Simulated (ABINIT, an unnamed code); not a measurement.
# TePb (Fm-3m): response to strain, field and displacements, part 2 of 3

How stiff is TePb (Fm-3m), and how do its ions respond?

ABINIT 10.8.3; DFT LDA, scalar-relativistic, plane waves, JTH PAW pseudopotentials.

So far. Step 5 (Zone-centre response): The acoustic modes at Γ come out as far as 5.7 cm⁻¹ from zero, where they should vanish, a small numerical error; the Born charges miss their sum rule by 0.027 e, which is fair. The relaxed cell has a = 6.380 Å (conventional setting).

## Step 6: Modes with the sum rule

anaddb reads the merged derivatives, imposes the acoustic sum rule and charge neutrality, and adds the LO-TO term along chosen directions. Relaxed-ion constants follow from the clamped ones, the internal strain and the force constants.

anaddb.abi

```
ddb_filepath "gamma_DDB"
output_file "anaddb.abo"
outdata_prefix "anaddb"
asr 1
chneut 1
enunit 2
eivec 1
nph1l 1
qph1l 0.0 0.0 0.0 1.0
dieflag 3
nph2l 3
qph2l 
    1.0 0.0 0.0 0.0
    0.0 0.0 1.0 0.0
    1.0 1.0 1.0 0.0
elaflag 3
instrflag 1
```

mrgddb.in

```
gamma_DDB
merged
1
dfpt_gammao_DS2_DDB
```

Command:

```bash
mrgddb < mrgddb.in > mrgddb.log
OMP_NUM_THREADS=1 anaddb anaddb.abi > anaddb.log
```

anaddb.abo, the main output file:

```text
[banners, grids, parts of the stress and lines that vanish by symmetry left out]
-outvars_anaddb: echo values of input variables ----------------------

 Flags :
[...]
Dielectric Tensor and Effective Charges
[...]
Effective charge tensors after
[...]
Phonon wavevector (reduced coordinates) :  0.00000  0.00000  0.00000
 Phonon energies in Hartree :
[...]
Phonon energies in meV     :
-  0.000000E+00  0.000000E+00  0.000000E+00  5.775182E+00  5.775182E+00
-  5.775182E+00
 Phonon frequencies in cm-1    :
-  0.000000E+00  0.000000E+00  0.000000E+00  4.657998E+01  4.657998E+01
-  4.657998E+01
 Phonon frequencies in Thz     :
-  0.000000E+00  0.000000E+00  0.000000E+00  1.396433E+00  1.396433E+00
-  1.396433E+00
 Phonon energies in Kelvin  :
-  0.000000E+00  0.000000E+00  0.000000E+00  6.701820E+01  6.701820E+01
-  6.701820E+01
[...]
-  1  0.00000000E+00  0.00000000E+00  1.28005000E-03
-     0.00000000E+00  0.00000000E+00  0.00000000E+00
-  2  0.00000000E+00  0.00000000E+00  1.28005138E-03
-     0.00000000E+00  0.00000000E+00  0.00000000E+00
[...]
-  1  0.00000000E+00  1.28005000E-03  0.00000000E+00
-     0.00000000E+00  0.00000000E+00  0.00000000E+00
-  2  0.00000000E+00  1.28005138E-03  0.00000000E+00
-     0.00000000E+00  0.00000000E+00  0.00000000E+00
[...]
-  1  1.28005000E-03  0.00000000E+00  0.00000000E+00
-     0.00000000E+00  0.00000000E+00  0.00000000E+00
-  2  1.28005138E-03  0.00000000E+00  0.00000000E+00
-     0.00000000E+00  0.00000000E+00  0.00000000E+00
[...]
-  1  0.00000000E+00  0.00000000E+00  1.63116142E-03
-     0.00000000E+00  0.00000000E+00  0.00000000E+00
-  2  0.00000000E+00  0.00000000E+00 -1.00451724E-03
-     0.00000000E+00  0.00000000E+00  0.00000000E+00
[...]
-  1  0.00000000E+00 -1.63116142E-03  0.00000000E+00
-     0.00000000E+00  0.00000000E+00  0.00000000E+00
-  2  0.00000000E+00  1.00451724E-03  0.00000000E+00
-     0.00000000E+00  0.00000000E+00  0.00000000E+00
[...]
-  1  1.63116142E-03  0.00000000E+00  0.00000000E+00
-     0.00000000E+00  0.00000000E+00  0.00000000E+00
-  2 -1.00451724E-03  0.00000000E+00  0.00000000E+00
-     0.00000000E+00  0.00000000E+00  0.00000000E+00
[...]
-     1         -0.000000     0.000000     0.000005     0.000005
-     2          0.000000     0.000005    -0.000000     0.000005
-     3          0.000005    -0.000000     0.000000     0.000005
-     4         -0.000002    -0.000005    -8.278776     8.278776
-     5         -0.000001     8.278776    -0.000005     8.278776
-     6         -8.278776    -0.000001     0.000002     8.278776
[...]
-   1     Real    0.0000E+00  0.0000E+00  0.0000E+00  0.0000E+00  0.0000E+00  0.0000E+00  0.0000E+00
[...]
-   2     Real    0.0000E+00  0.0000E+00  0.0000E+00  0.0000E+00  0.0000E+00  0.0000E+00  0.0000E+00
[...]
-   3     Real    0.0000E+00  0.0000E+00  0.0000E+00  0.0000E+00  0.0000E+00  0.0000E+00  0.0000E+00
[...]
-   4     Real    0.0000E+00  0.0000E+00  2.5152E-04  0.0000E+00  6.5859E-11  1.6308E-10  2.5152E-04
[...]
-   5     Real    0.0000E+00  2.5152E-04  0.0000E+00 -1.7311E-11  0.0000E+00 -1.6308E-10  2.5152E-04
[...]
-   6     Real    2.5152E-04  0.0000E+00  0.0000E+00  1.7311E-11 -6.5859E-11  0.0000E+00  2.5152E-04
[...]
Phonon at Gamma, with non-analyticity in the
[...]
Phonon energies in Hartree :
[...]
Phonon energies in meV     :
-  0.000000E+00  0.000000E+00  0.000000E+00  5.775182E+00  5.775182E+00
-  1.389455E+01
 Phonon frequencies in cm-1    :
-  0.000000E+00  0.000000E+00  0.000000E+00  4.657998E+01  4.657998E+01
-  1.120671E+02
 Phonon frequencies in Thz     :
-  0.000000E+00  0.000000E+00  0.000000E+00  1.396433E+00  1.396433E+00
-  3.359688E+00
 Phonon energies in Kelvin  :
-  0.000000E+00  0.000000E+00  0.000000E+00  6.701820E+01  6.701820E+01
-  1.612396E+02
[...]
-  1  0.00000000E+00  0.00000000E+00  1.28005000E-03
-     0.00000000E+00  0.00000000E+00  0.00000000E+00
-  2  0.00000000E+00  0.00000000E+00  1.28005138E-03
-     0.00000000E+00  0.00000000E+00  0.00000000E+00
[...]
Phonon at Gamma, with non-analyticity in the
[...]
Phonon energies in Hartree :
[...]
Phonon energies in meV     :
-  0.000000E+00  0.000000E+00  0.000000E+00  5.775182E+00  5.775182E+00
-  1.389455E+01
 Phonon frequencies in cm-1    :
-  0.000000E+00  0.000000E+00  0.000000E+00  4.657998E+01  4.657998E+01
-  1.120671E+02
 Phonon frequencies in Thz     :
-  0.000000E+00  0.000000E+00  0.000000E+00  1.396433E+00  1.396433E+00
-  3.359688E+00
 Phonon energies in Kelvin  :
-  0.000000E+00  0.000000E+00  0.000000E+00  6.701820E+01  6.701820E+01
-  1.612396E+02
[...]
Phonon at Gamma, with non-analyticity in the
[...]
Phonon energies in Hartree :
[...]
Phonon energies in meV     :
-  0.000000E+00  0.000000E+00  0.000000E+00  5.775182E+00  5.775182E+00
-  1.389455E+01
 Phonon frequencies in cm-1    :
-  0.000000E+00  0.000000E+00  0.000000E+00  4.657998E+01  4.657998E+01
-  1.120671E+02
 Phonon frequencies in Thz     :
-  0.000000E+00  0.000000E+00  0.000000E+00  1.396433E+00  1.396433E+00
-  3.359688E+00
 Phonon energies in Kelvin  :
-  0.000000E+00  0.000000E+00  0.000000E+00  6.701820E+01  6.701820E+01
-  1.612396E+02
[...]
-  1  7.94258561E-07 -1.28004779E-03 -2.37480010E-06
-     0.00000000E+00  0.00000000E+00  0.00000000E+00
-  2  7.94640089E-07 -1.28004879E-03 -2.37442199E-06
-     0.00000000E+00  0.00000000E+00  0.00000000E+00
[...]
-  1  1.28004985E-03  7.93626034E-07  5.95878327E-07
-     0.00000000E+00  0.00000000E+00  0.00000000E+00
-  2  1.28005085E-03  7.93246272E-07  5.95498352E-07
-     0.00000000E+00  0.00000000E+00  0.00000000E+00
[...]
-  1  1.66599500E-04  1.06104602E-03 -1.22764552E-03
-     0.00000000E+00  0.00000000E+00  0.00000000E+00
-  2 -1.02596879E-04 -6.53423390E-04  7.56020269E-04
-     0.00000000E+00  0.00000000E+00  0.00000000E+00
[...]
-  1  1.32137668E-03 -8.04967738E-04 -5.16408940E-04
-     0.00000000E+00  0.00000000E+00  0.00000000E+00
-  2 -8.13742676E-04  4.95722841E-04  3.18019835E-04
-     0.00000000E+00  0.00000000E+00  0.00000000E+00
[...]
Direction                     Dielectric constant
[...]
Elastic Tensor (clamped ion) (unit:10^2GP):
[...]
Elastic Tensor (relaxed ion) (unit:10^2GP):
[...]
0.0000000  -0.0000000  -0.0000000   0.0000000   6.2410429   0.0000000
   0.0000000   0.0000000   0.0000000  -0.0000000   0.0000000   6.2410429
-
```

Numbers from this step:

```
highest optical zone-centre mode (no LO-TO term) : 46.58 cm⁻¹
lowest optical zone-centre mode                  : 46.58 cm⁻¹
mean static dielectric constant                  : 193.6
highest mode moved by the LO-TO term             : 112.1 cm⁻¹
```

No LO-TO term; unit eigenvectors of the mass-weighted matrix, from anaddb's displacements. Modes at Γ, with each element's share of the kinetic energy:

| mode | frequency (cm⁻¹) | symmetry | Te % | Pb % |
| --- | --- | --- | --- | --- |
| 1 | 0.0 | acoustic | 38 | 62 |
| 2 | 0.0 | acoustic | 38 | 62 |
| 3 | 0.0 | acoustic | 38 | 62 |
| 4 | 46.6 | T1u | 62 | 38 |
| 5 | 46.6 | T1u | 62 | 38 |
| 6 | 46.6 | T1u | 62 | 38 |

Displacements in mode 4 (46.6 cm⁻¹), the largest set to 1:
```
Te1  0.00  0.00  1.00
Pb2  0.00  0.00 -0.62
```

Trace of the oscillator strength, degenerate modes summed. Lines of the infrared spectrum (strongest = 100):

| position (cm⁻¹) | lines merged | IR intensity, relative |
| --- | --- | --- |
| 47 | 3 | 100 |

Static dielectric tensor (ions relaxed, fixed cell):

```
193.6   0.0   0.0
  0.0 193.6   0.0
  0.0   0.0 193.6
```

C, clamped ions (GPa):

```
137.8   4.1   4.1   0.0   0.0   0.0
  4.1 137.8   4.1   0.0   0.0   0.0
  4.1   4.1 137.8   0.0   0.0   0.0
  0.0   0.0   0.0  16.0   0.0   0.0
  0.0   0.0   0.0   0.0  16.0   0.0
  0.0   0.0   0.0   0.0   0.0  16.0
```

C, relaxed ions (GPa):

```
137.8   4.1   4.1   0.0   0.0   0.0
  4.1 137.8   4.1   0.0   0.0   0.0
  4.1   4.1 137.8   0.0   0.0   0.0
  0.0   0.0   0.0  16.0   0.0   0.0
  0.0   0.0   0.0   0.0  16.0   0.0
  0.0   0.0   0.0   0.0   0.0  16.0
```

The rule also moves an optical mode by 0.4 cm⁻¹.

## Step 7: Sum rules set otherwise (asr 0)

Without the rule the raw error of the acoustic modes shows.

Changes to anaddb.abi since step 6:

```diff
@@ -3,4 +3,4 @@
 outdata_prefix "anaddb"
-asr 1
-chneut 1
+asr 0
+chneut 0
 enunit 2
```

mrgddb.in is that of step 6.

anaddb.abo, the main output file:

```text
[banners, grids, parts of the stress and lines that vanish by symmetry left out]
-outvars_anaddb: echo values of input variables ----------------------

 Flags :
[...]
Dielectric Tensor and Effective Charges
[...]
Effective charge tensors after
[...]
Phonon wavevector (reduced coordinates) :  0.00000  0.00000  0.00000
 Phonon energies in Hartree :
[...]
Phonon energies in meV     :
- -7.027869E-01 -7.027869E-01 -7.027869E-01  5.723620E+00  5.723620E+00
-  5.723620E+00
 Phonon frequencies in cm-1    :
- -5.668359E+00 -5.668359E+00 -5.668358E+00  4.616411E+01  4.616411E+01
-  4.616411E+01
 Phonon frequencies in Thz     :
- -1.699331E-01 -1.699331E-01 -1.699331E-01  1.383965E+00  1.383965E+00
-  1.383965E+00
 Phonon energies in Kelvin  :
- -8.155503E+00 -8.155503E+00 -8.155503E+00  6.641985E+01  6.641985E+01
-  6.641985E+01
[...]
-  1  0.00000000E+00  0.00000000E+00 -1.29020321E-03
-     0.00000000E+00  0.00000000E+00  0.00000000E+00
-  2  0.00000000E+00  0.00000000E+00 -1.27375847E-03
-     0.00000000E+00  0.00000000E+00  0.00000000E+00
[...]
-  1  0.00000000E+00 -1.29020321E-03  0.00000000E+00
-     0.00000000E+00  0.00000000E+00  0.00000000E+00
-  2  0.00000000E+00 -1.27375847E-03  0.00000000E+00
-     0.00000000E+00  0.00000000E+00  0.00000000E+00
[...]
-  1  1.29020321E-03  0.00000000E+00  0.00000000E+00
-     0.00000000E+00  0.00000000E+00  0.00000000E+00
-  2  1.27375847E-03  0.00000000E+00  0.00000000E+00
-     0.00000000E+00  0.00000000E+00  0.00000000E+00
[...]
-  1  0.00000000E+00  0.00000000E+00  1.62314241E-03
-     0.00000000E+00  0.00000000E+00  0.00000000E+00
-  2  0.00000000E+00  0.00000000E+00 -1.01248495E-03
-     0.00000000E+00  0.00000000E+00  0.00000000E+00
[...]
-  1  0.00000000E+00  1.62314241E-03  0.00000000E+00
-     0.00000000E+00  0.00000000E+00  0.00000000E+00
-  2  0.00000000E+00 -1.01248495E-03  0.00000000E+00
-     0.00000000E+00  0.00000000E+00  0.00000000E+00
[...]
-  1  1.62314241E-03  0.00000000E+00  0.00000000E+00
-     0.00000000E+00  0.00000000E+00  0.00000000E+00
-  2 -1.01248495E-03  0.00000000E+00  0.00000000E+00
-     0.00000000E+00  0.00000000E+00  0.00000000E+00
[...]
-     1         -0.000000    -0.000000     0.035512     0.035512
-     2         -0.000000     0.035512     0.000000     0.035512
-     3         -0.035512    -0.000000    -0.000000     0.035512
-     4         -0.000000     0.000000    -8.285643     8.285643
-     5         -0.000009    -8.285643    -0.000000     8.285643
-     6         -8.285643     0.000009    -0.000000     8.285643
[...]
-   1     Real    0.0000E+00  0.0000E+00  4.1452E-09  0.0000E+00  0.0000E+00 -3.0555E-14  4.1452E-09
[...]
-   2     Real    0.0000E+00  4.1452E-09  0.0000E+00  0.0000E+00  0.0000E+00  3.0555E-14  4.1452E-09
[...]
-   3     Real    4.1452E-09  0.0000E+00  0.0000E+00  0.0000E+00  0.0000E+00  0.0000E+00  4.1452E-09
[...]
-   4     Real    0.0000E+00  0.0000E+00  2.5125E-04  0.0000E+00  0.0000E+00  0.0000E+00  2.5125E-04
[...]
-   5     Real    0.0000E+00  2.5125E-04  0.0000E+00  2.8283E-10  0.0000E+00  0.0000E+00  2.5125E-04
[...]
-   6     Real    2.5125E-04  0.0000E+00  0.0000E+00 -2.8283E-10  0.0000E+00  0.0000E+00  2.5125E-04
[...]
Phonon at Gamma, with non-analyticity in the
[...]
Phonon energies in Hartree :
[...]
Phonon energies in meV     :
- -7.027869E-01 -7.027869E-01 -7.024638E-01  5.723620E+00  5.723620E+00
-  1.386708E+01
 Phonon frequencies in cm-1    :
- -5.668359E+00 -5.668359E+00 -5.665753E+00  4.616411E+01  4.616411E+01
-  1.118455E+02
 Phonon frequencies in Thz     :
- -1.699331E-01 -1.699331E-01 -1.698550E-01  1.383965E+00  1.383965E+00
-  3.353045E+00
 Phonon energies in Kelvin  :
- -8.155503E+00 -8.155503E+00 -8.151754E+00  6.641985E+01  6.641985E+01
-  1.609208E+02
[...]
-  1  0.00000000E+00  0.00000000E+00 -1.29020321E-03
-     0.00000000E+00  0.00000000E+00  0.00000000E+00
-  2  0.00000000E+00  0.00000000E+00 -1.27375847E-03
-     0.00000000E+00  0.00000000E+00  0.00000000E+00
[...]
Phonon at Gamma, with non-analyticity in the
[...]
Phonon energies in Hartree :
[...]
Phonon energies in meV     :
- -7.027869E-01 -7.027869E-01 -7.024638E-01  5.723620E+00  5.723620E+00
-  1.386708E+01
 Phonon frequencies in cm-1    :
- -5.668359E+00 -5.668358E+00 -5.665753E+00  4.616411E+01  4.616411E+01
-  1.118455E+02
 Phonon frequencies in Thz     :
- -1.699331E-01 -1.699331E-01 -1.698550E-01  1.383965E+00  1.383965E+00
-  3.353045E+00
 Phonon energies in Kelvin  :
- -8.155503E+00 -8.155503E+00 -8.151754E+00  6.641985E+01  6.641985E+01
-  1.609208E+02
[...]
Phonon at Gamma, with non-analyticity in the
[...]
Phonon energies in Hartree :
[...]
Phonon energies in meV     :
- -7.027869E-01 -7.027869E-01 -7.024638E-01  5.723620E+00  5.723620E+00
-  1.386708E+01
 Phonon frequencies in cm-1    :
- -5.668359E+00 -5.668358E+00 -5.665753E+00  4.616411E+01  4.616411E+01
-  1.118455E+02
 Phonon frequencies in Thz     :
- -1.699331E-01 -1.699331E-01 -1.698550E-01  1.383965E+00  1.383965E+00
-  3.353045E+00
 Phonon energies in Kelvin  :
- -8.155503E+00 -8.155503E+00 -8.151754E+00  6.641985E+01  6.641985E+01
-  1.609208E+02
[...]
-  1  1.04570763E-03 -6.33214433E-04 -4.12503742E-04
-     0.00000000E+00  0.00000000E+00  0.00000000E+00
-  2  1.03237918E-03 -6.25143603E-04 -4.07246056E-04
-     0.00000000E+00  0.00000000E+00  0.00000000E+00
[...]
-  1  7.41750268E-04  7.41743604E-04  7.41741383E-04
-     0.00000000E+00  0.00000000E+00  0.00000000E+00
-  2  7.37370592E-04  7.37364013E-04  7.37361821E-04
-     0.00000000E+00  0.00000000E+00  0.00000000E+00
[...]
-  1  1.65744179E-04  1.05585188E-03 -1.22159606E-03
-     0.00000000E+00  0.00000000E+00  0.00000000E+00
-  2 -1.03388025E-04 -6.58620058E-04  7.62008083E-04
-     0.00000000E+00  0.00000000E+00  0.00000000E+00
[...]
-  1  1.31488519E-03 -8.00981262E-04 -5.13903923E-04
-     0.00000000E+00  0.00000000E+00  0.00000000E+00
-  2 -8.20200040E-04  4.99636676E-04  3.20563364E-04
-     0.00000000E+00  0.00000000E+00  0.00000000E+00
[...]
Direction                     Dielectric constant
[...]
Increase cutoff energy or k-points sampling.
[...]
increase cutoff energy or k-points sampling.
[...]
Elastic Tensor (clamped ion) (unit:10^2GP):
[...]
Elastic Tensor (relaxed ion) (unit:10^2GP):
[...]
0.0000000  -0.0000000  -0.0000000   0.0000000   6.2410429   0.0000000
   0.0000000   0.0000000   0.0000000  -0.0000000   0.0000000   6.2410429
-
```

Read from the output:

```yaml
highest_optical_zone_centre_mode_no_lo_to_term: 46.16 cm⁻¹
lowest_optical_zone_centre_mode: 46.16 cm⁻¹
mean_static_dielectric_constant: 196.3
```

Zone-centre frequencies as printed; negative means imaginary. Modes:

| mode | frequency (cm⁻¹) |
| --- | --- |
| 1 | -5.67 |
| 2 | -5.67 |
| 3 | -5.67 |
| 4 | 46.16 |
| 5 | 46.16 |
| 6 | 46.16 |

(Continued in part 3 of 3.)

[Host names and launcher messages were left out of these logs when they were recorded.]

[Logs are printed without paths, hosts, clocks, repeated set-up lines and the standing remarks that a program may print on its own settings, such as how far it seeks lower states.]

[Hosts, paths, dates, database ids (printed as entryN), source tags and the programs' standing remarks are cut or masked in the printed files.]
